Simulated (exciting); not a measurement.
Consider BeF2, space group P3_121.

```cif
data_structure
_symmetry_space_group_name_H-M 'P 1'
_symmetry_Int_Tables_number 1
_cell_length_a 4.6880
_cell_length_b 4.6880
_cell_length_c 5.1850
_cell_angle_alpha 90.000
_cell_angle_beta 90.000
_cell_angle_gamma 120.000
_cell_volume 98.69
loop_
_atom_site_label
_atom_site_type_symbol
_atom_site_fract_x
_atom_site_fract_y
_atom_site_fract_z
_atom_site_occupancy
F1 F 0.58100 0.85000 0.12033 1
F2 F 0.15000 0.73100 0.45367 1
F3 F 0.26900 0.41900 0.78700 1
F4 F 0.85000 0.58100 0.87967 1
F5 F 0.73100 0.15000 0.54633 1
F6 F 0.41900 0.26900 0.21300 1
Be7 Be 0.53000 0.53000 0.00000 1
Be8 Be 0.00000 0.47000 0.66667 1
Be9 Be 0.47000 0.00000 0.33333 1
```

Absorber: atom 1, with 2 Be at 1.53 Å (bent, 145°, site symmetry 1). Method: exciting, all-electron LAPW+lo, LDA, exchange and screened direct term (singlet BSE), 3×3×3 shifted k points, 34 conduction bands, |G+q| up to 3 bohr⁻¹, full RPA screening with nempty = 64, Lorentzian half width 0.45 eV.

Q: Predict the F K near-edge structure at this level.

Bound core exciton? Yes on this mesh: the first bright state (over 5 % of the brightest) lies at -1.05 eV from the Kohn–Sham onset and at -1.44 eV from the lowest bare transition of its own mesh; weaker or dark states reach down to -2.45 eV. Maxima (height): -0.9 eV (1.00), 2.3 eV (0.92), 8.6 eV (0.23) and 12.5 eV (0.19).

Energy from the Kohn–Sham onset, core level to the lowest empty state found on the meshes used; Im ε in relative units:

| E (eV) | Im ε |
| --- | --- |
| -5.5 | 0.02 |
| -5.0 | 0.03 |
| -4.5 | 0.03 |
| -4.0 | 0.04 |
| -3.5 | 0.05 |
| -3.0 | 0.08 |
| -2.5 | 0.12 |
| -2.0 | 0.20 |
| -1.5 | 0.45 |
| -1.0 | 0.97 |
| -0.5 | 0.90 |
| 0.0 | 0.81 |
| 0.5 | 0.67 |
| 1.0 | 0.67 |
| 1.5 | 0.75 |
| 2.0 | 0.87 |
| 2.5 | 0.92 |
| 3.0 | 0.83 |
| 3.5 | 0.76 |
| 4.0 | 0.64 |
| 4.5 | 0.45 |
| 5.0 | 0.36 |
| 5.5 | 0.32 |
| 6.0 | 0.28 |
| 6.5 | 0.25 |
| 7.0 | 0.22 |
| 7.5 | 0.21 |
| 8.0 | 0.22 |
| 8.5 | 0.23 |
| 9.0 | 0.22 |
| 9.5 | 0.21 |
| 10.0 | 0.18 |
| 10.5 | 0.16 |
| 11.0 | 0.14 |
| 11.5 | 0.14 |
| 12.0 | 0.17 |
| 12.5 | 0.19 |
| 13.0 | 0.17 |
| 13.5 | 0.14 |
| 14.0 | 0.12 |
| 14.5 | 0.10 |
| 15.0 | 0.10 |
| 15.5 | 0.11 |
| 16.0 | 0.11 |
| 16.5 | 0.11 |
| 17.0 | 0.10 |
| 17.5 | 0.08 |
| 18.0 | 0.07 |

Binding energies aren't converged on 27 k points, and fine structure above the first lines is partly noise of the mesh. Exchange and the short-range direct term aren't converged in the kernel cutoff. The zero comes from the unshifted 4×4×3 ground-state mesh; it is exact only where the band minimum lies on that mesh. The structure is a published determination, not relaxed.

What the underlying runs cost (exciting, LDA, LAPW, BeF2, 9 atoms), all on 4 MPI ranks of Intel Xeon at 2.50GHz (Skylake/Cascade Lake), shared host:

| run | k-mesh | empty bands | wall time |
| --- | --- | --- | --- |
| SCF | 4×4×3 | – | 3.5 min |
| core-level BSE | 3×3×3 | 34 | 24 min |

Each time is that of one step. Some steps read the files of earlier runs, which need not all be listed here.

[Banner, clock and machine lines of the logs are left out without a mark of their own.]

[Logs are printed without paths, hosts, clocks, repeated set-up lines and the standing remarks that a program may print on its own settings, such as how far it seeks lower states.]

[Hosts, paths, dates, database ids (printed as entryN), source tags and the programs' standing remarks are cut or masked in the printed files.]
